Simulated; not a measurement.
# The hydrogen on a lattice site H_N in GaN (P6_3mc) at charge 0, part 2 of 2

Aim: the structure, spin and electronic states of H_N in GaN (P6_3mc) with charge 0. The model is a cell of 72 host atoms with 1 N taken out and 1 H put in.

Plane-wave PAW DFT, r2SCAN and HSE06; relaxation and single points of a defect supercell.

So far. Step 3 (Levels and charges at this geometry): Under r2SCAN at the first k-point of a 2×2×2 shifted mesh, the highest filled state is spread over 10 of 72 atoms, and the lowest empty one, 2.28 eV above it, is spread over 16 of 72 atoms.

### 4. Geometry, HSE06

Level of this step: plane-wave PAW DFT, HSE06; relaxation of all atoms of a supercell; PAW set soft_1.

A change of functional changes the forces, most of all where a carrier localises, so the structure is relaxed again under HSE06.

The sampling is now one point at (¼, ¼, ¼).

The input, q0.hrelax/input.yaml:

```yaml
crystal:
  checkpoint: "../q0.relax.run"
  host: checkpoint
basis:
  ecutwfc: 420
  xc_grid: 2
hamiltonian:
  xc: hse06
  pseudopotentials: { kind: paw, paw: { folder: soft_1 } }
kpoints:
  mp_grid: { grid: [1, 1, 1], shift: [0.25, 0.25, 0.25] }
scf:
  occupations: { method: fixed }
  max_iter: 60
output:
  forces: true
  charged_corrections:
    epsilon: [5.83, 5.83, 6.02]
    static_epsilon: [10.1, 10.1, 11.19]
    defect_position: [0.555556, 0.444444, 0.437947]
relax:
  f_tol: 0.03
  max_steps: 40
  escape_saddle: false
checkpoint:
  write: "../q0.hrelax.run"
  compress: false
  write_wavefunctions: true
  write_every: 100000
```

Run with:

```sh
> dft run input.yaml --threads 32 --pin off --max-ram 84787MiB --backend cuda --events-out ev --progress --plain --runs-dir out --max-vram 78GiB
```

Numbers of over 12 decimals in the logs are rounded to 6 here.

Log:

```text
[...]
Warning: kpoints.mp_grid.shift: disabling space-group detection — at a shift other than 0 and half a step a hybrid functional's run that is held to the crystal's symmetry can end above its lowest state, and by default nothing tells of it, so the full k-mesh [...]
[...]
exact exchange: scf.exx.singularity resolves to wigner_seitz, which cuts the screened interaction at the faces of the exchange supercell's Wigner-Seitz cell, so that each pair interacts once, at the shortest of its separations (the periodic images that this [...]
[...]
davidson cushion auto → on  (no smearing: the cushion is to keep the highest requested band from converging to the state above it; pin scf.eigensolver.cushion to override)
[...]
Crystal: 72 atoms, lattice volume = 818.845 Å³
Basis set: ecut = 420 eV, 15995 PW (Γ), exchange–correlation on 128×128×144 points (8 copies of the dense FFT grid, shifted against one another)
[...]
Free energy (F): -149692.203954 eV
[...]
Internal energy: -149692.203954 eV  (E = F + TS)
E sigma→0 (E₀):  -149692.203954 eV
Fermi energy:    9.994485 eV
[...]
--- Forces (eV/Å), atoms counted from 1 ---
  atom   1  Ga     0.00006264     0.00242990    -0.00951955
  atom   2  Ga     0.01543260     0.00766169    -0.00628173
  [... 4 atoms left out ...]
  [... 66 more lines of this table ...]
  max |Σ_I F_I| component: 1.48e-4 eV/Å
--- Band table (eV) ---
[...]
guard bands above this table: 36 of the run's 394 bands. The solve was not asked for them (output.publish_guard_bands: true or output.eigenvalues: true publishes all)
--- Relaxed structure (2 steps of the walk, 2 accepted, 0 SCFs on fresh bases) ---
  F+E_penalty+E_count = -149692.20395394 eV   max|allowed force component| = 2.714e-2 eV/Å
  atoms:
    - { symbol: Ga, position: [0.227289, 0.114428, 0.248978] }
    - { symbol: Ga, position: [0.108418, 0.220210, 0.498658] }
    [... 4 atoms left out ...]
  [... 66 more lines of this table ...]
```

Run time: 15 s. Hardware: 1 × NVIDIA GB200 with 32 threads of Arm Neoverse V2, shared host; peak memory 2.5 GiB.

Relaxation path:

| step | energy less that of the first step (eV) | largest force component (eV/Å) |
| --- | --- | --- |
| 1 | 0.0000 | 0.1154 |
| 2 | -0.0017 | 0.0271 |

The largest force component ends at 0.0271 eV/Å, within the tolerance of 0.03 eV/Å. The energy fell by 0.00 eV.

Neighbours of H35 at the end:

| atom | distance (Å) |
| --- | --- |
| Ga26 | 1.640 |
| Ga34 | 1.714 |
| N3 | 2.512 |
| N11 | 2.549 |
| N32 | 2.588 |
| N40 | 2.614 |
| Ga58 | 2.713 |
| Ga33 | 2.714 |
| Ga2 | 2.725 |

### 5. Single point

This run also reports how far each state near the gap is spread.

The input, q0.hyb/input.yaml:

```yaml
crystal:
  checkpoint: "../q0.hrelax.run"
  host: checkpoint
basis:
  ecutwfc: 420
  xc_grid: 2
hamiltonian:
  xc: hse06
  pseudopotentials: { kind: paw, paw: { folder: soft_1 } }
kpoints:
  mp_grid: { grid: [1, 1, 1], shift: [0.25, 0.25, 0.25] }
scf:
  occupations: { method: fixed }
  max_iter: 60
output:
  forces: true
  charged_corrections:
    epsilon: [5.83, 5.83, 6.02]
    static_epsilon: [10.1, 10.1, 11.19]
    defect_position: [0.555556, 0.444444, 0.437947]
  eigenvalues: true
  eigenstates: { localisation: true }
checkpoint:
  read: "../q0.hrelax.run"
  write: "../q0.hyb.run"
  compress: false
  write_wavefunctions: false
  write_every: 100000
```

Log:

```text
[...]
GPU FFT provider: cuFFT
GPU libraries: cuBLAS 13.8.1, cuFFT 12.4.0, cuSOLVER 12.3.2
[...]
Crystal: 72 atoms, lattice volume = 818.845 Å³
Basis set: ecut = 420 eV, 15995 PW (Γ), exchange–correlation on 128×128×144 points (8 copies of the dense FFT grid, shifted against one another)
Bands: 394, of which v1, the nominal top of the filled ones, is band 322 counted from 1 (321 counted from 0)
Symmetry: 1 space group operations
k-points: 1
[...]
Stability of the state it starts from, as read at its close in the unpolarized treatment: not read, because the functional holds exact exchange (a hybrid, or Hartree-Fock), whose exchange loop this test does not read (fock_operator)
[...]
GPU buffer pool allocated for 294912 grid points (all kernels)
GPU transforms: local potential and band sums: pruned to the plane-wave sphere, on 64×64×72
[...]
Frozen-core exchange: fock
[...]
SCF iter   2: F=-149692.203954 eV  HF=-149692.203954 eV  |Δ(HF+E_count)|=  4.66e-10  Δρ=4.36e-7  dr2=1.49e-9 sched 1.00e-12)  Hψ=872
SCF 1 converged in 2 iterations: F = -149692.203954 eV  dr2 = 1.49e-9
[...]
hybrid outer 1: dexx = +2.183e-10 eV, tail = 3.22e-9 eV
[...]
SCF 2 converged in 2 iterations: F = -149692.203954 eV  dr2 = 1.49e-9
[...]
Free energy (F): -149692.203954 eV
[...]
Internal energy: -149692.203954 eV  (E = F + TS)
E sigma→0 (E₀):  -149692.203954 eV
Fermi energy:    9.994479 eV
[...]
--- Forces (eV/Å), atoms counted from 1 ---
  atom   1  Ga     0.00005236     0.00242196    -0.00952753
  atom   2  Ga     0.01544640     0.00767386    -0.00627653
  [... 4 atoms left out ...]
  [... 66 more lines of this table ...]
  max |Σ_I F_I| component: 3.82e-5 eV/Å
--- Band table (eV) ---
[...]
```

Run time: 6.4 s. Hardware: 1 × NVIDIA GB200 with 32 threads; peak memory 2.4 GiB.

Under HSE06 at one point at (¼, ¼, ¼), the highest filled state is spread over 9 of 72 atoms, and the lowest empty one, 2.86 eV above it, is spread over 15 of 72 atoms.

From the caveats of place-levels on the HSE06 run of this state at one point at (¼, ¼, ¼), each cut to its opening words:

- charge 0: its displacements don't fall off away from the defect: farther atoms stand 0.027 Å off the host's places

### 6. Results

```yaml
charge: 0
total_moment: none, the run has no spin polarisation
energy_gained_in_the_first_finished_relaxation_of_this_state_as_set_up: 3.39 eV, from the randomly displaced start
largest_displacement_from_the_ideal_sites_hse06: 1.17 Å, counted against the far atoms
neighbours_of_h35_hse06: Ga 1.64, Ga 1.71, N 2.51, N 2.55, N 2.59, N 2.61 Å
move_of_h35_off_its_site: 1.17 Å
highest_filled_state_at_the_first_k_point_r2scan_2x2x2_shifted_mesh: spread over 10 of 72 atoms
lowest_empty_state_at_the_first_k_point_r2scan_2x2x2_shifted_mesh: 2.28 eV above it, spread over 16 of 72 atoms
highest_filled_state_at_the_first_k_point_hse06_one_point_at: spread over 9 of 72 atoms
lowest_empty_state_at_the_first_k_point_hse06_one_point_at: 2.86 eV above it, spread over 15 of 72 atoms
```

**Reading.** At charge 0 the cell relaxes by 3.39 eV from its start (a figure that depends in part on that start) in its first finished relaxation; after the last one (HSE06) atoms stand up to 1.17 Å from the ideal sites; at the first k-point (r2SCAN, 2×2×2 shifted mesh) the highest filled state is spread over 10 of 72 atoms and the lowest empty one lies 2.28 eV above it. place-levels (HSE06) holds charge 0 at 0 μB, and puts (+1/0) at 2.00 eV (no change of the lowest state) and (0/−1) at 3.71 eV above the valence top, with a gap of 3.20 eV. The energy fell by 3.385 eV from the randomly displaced start; against the sites as typed, H35 ends farthest off, by 1.14 Å, once the mean shift is taken out. H35 ends 1.14 Å from where it was put, so the defect's name tells the start alone. Under r2SCAN at a 2×2×2 shifted mesh the largest force component on this structure is 0.17 eV/Å, so it isn't at rest in these settings. Under HSE06, from the first step to the last the energy fell by 0.002 eV, and the largest move was 0.010 Å (Ga58 and 1 other atom alike). Keep in mind (HSE06 results): one k-point off the zone centre stands for the whole zone.

[Logs are printed without paths, hosts, clocks, repeated set-up lines and the standing remarks that a program may print on its own settings, such as how far it seeks lower states.]

[Hosts, paths, dates, database ids (printed as entryN), source tags and the programs' standing remarks are cut or masked in the printed files.]

[A defect's name tells the site on which it was built; relaxed atoms can leave that site.]

[For some hosts the program warned that the k-mesh of the response run may be too coarse for force constants and the static dielectric constant; such warnings are not shown here.]
